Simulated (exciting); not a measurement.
Two BSE runs for the Be K edge of BeF2, space group P6_222. Run A: exciting, all-electron LAPW+lo, LDA, exchange and screened direct term (singlet BSE), 3×3×3 shifted k points, 38 conduction bands, |G+q| up to 3 bohr⁻¹, full RPA screening with nempty = 70, Lorentzian half width 0.45 eV. Run B differs in one setting: k mesh, kernel cutoff, basis, band set, screening or width.

Energy from the Kohn–Sham onset, core level to the lowest empty state found on the meshes used; one zero for both, scaled to A's maximum:

```csv
E (eV),A,B
-6.5,0.01,0.01
-6.0,0.01,0.01
-5.5,0.02,0.01
-5.0,0.02,0.01
-4.5,0.03,0.02
-4.0,0.04,0.02
-3.5,0.05,0.03
-3.0,0.08,0.05
-2.5,0.15,0.08
-2.0,0.37,0.16
-1.5,0.95,0.40
-1.0,0.69,0.76
-0.5,0.44,0.58
0.0,0.32,0.41
0.5,0.26,0.32
1.0,0.19,0.24
1.5,0.14,0.17
2.0,0.12,0.15
2.5,0.10,0.12
3.0,0.10,0.11
3.5,0.10,0.11
4.0,0.10,0.11
4.5,0.10,0.11
5.0,0.09,0.11
5.5,0.07,0.09
6.0,0.07,0.08
6.5,0.06,0.08
7.0,0.07,0.08
7.5,0.08,0.09
8.0,0.07,0.10
8.5,0.06,0.08
9.0,0.05,0.07
9.5,0.04,0.06
10.0,0.04,0.05
10.5,0.04,0.04
11.0,0.04,0.05
11.5,0.04,0.05
12.0,0.05,0.06
12.5,0.05,0.06
13.0,0.04,0.06
13.5,0.04,0.05
14.0,0.04,0.05
14.5,0.05,0.06
15.0,0.05,0.07
15.5,0.05,0.07
16.0,0.04,0.06
16.5,0.03,0.05
17.0,0.03,0.05
17.5,0.03,0.04
18.0,0.03,0.04
18.5,0.02,0.03
```

Q: Which is the likeliest?

The cutoff of the kernels (bohr⁻¹) from 3 to 1.5. The spectrum differs from run A by 41 % r.m.s. Moving the earlier curve by +0.4 eV leaves 16 %. The highest maximum lies at -1.0 eV (0.76), against -1.4 eV (1.00). The first bright state moves from -1.45 to -1.15 eV. The kernels miss the short-range part of the Coulomb interaction, its components above their cutoff. Other settings could leave a like mark; this is the change that was made.

Measured cost of the runs behind these results (exciting, LDA, LAPW, BeF2, 9 atoms, k-mesh 3×3×3), all on 2 MPI ranks of Arm Neoverse V1, shared host:

| run | empty bands | wall time |
| --- | --- | --- |
| SCF | – | 2.6 min |
| core-level BSE | 38 | 26 min |
| core-level BSE (altered settings) | 38 | 7.7 min |

Each time is that of one step. Some steps read the files of earlier runs, which need not all be listed here.

[Banner, clock and machine lines of the logs are left out without a mark of their own.]

[Logs are printed without paths, hosts, clocks, repeated set-up lines and the standing remarks that a program may print on its own settings, such as how far it seeks lower states.]

[Hosts, paths, dates, database ids (printed as entryN), source tags and the programs' standing remarks are cut or masked in the printed files.]
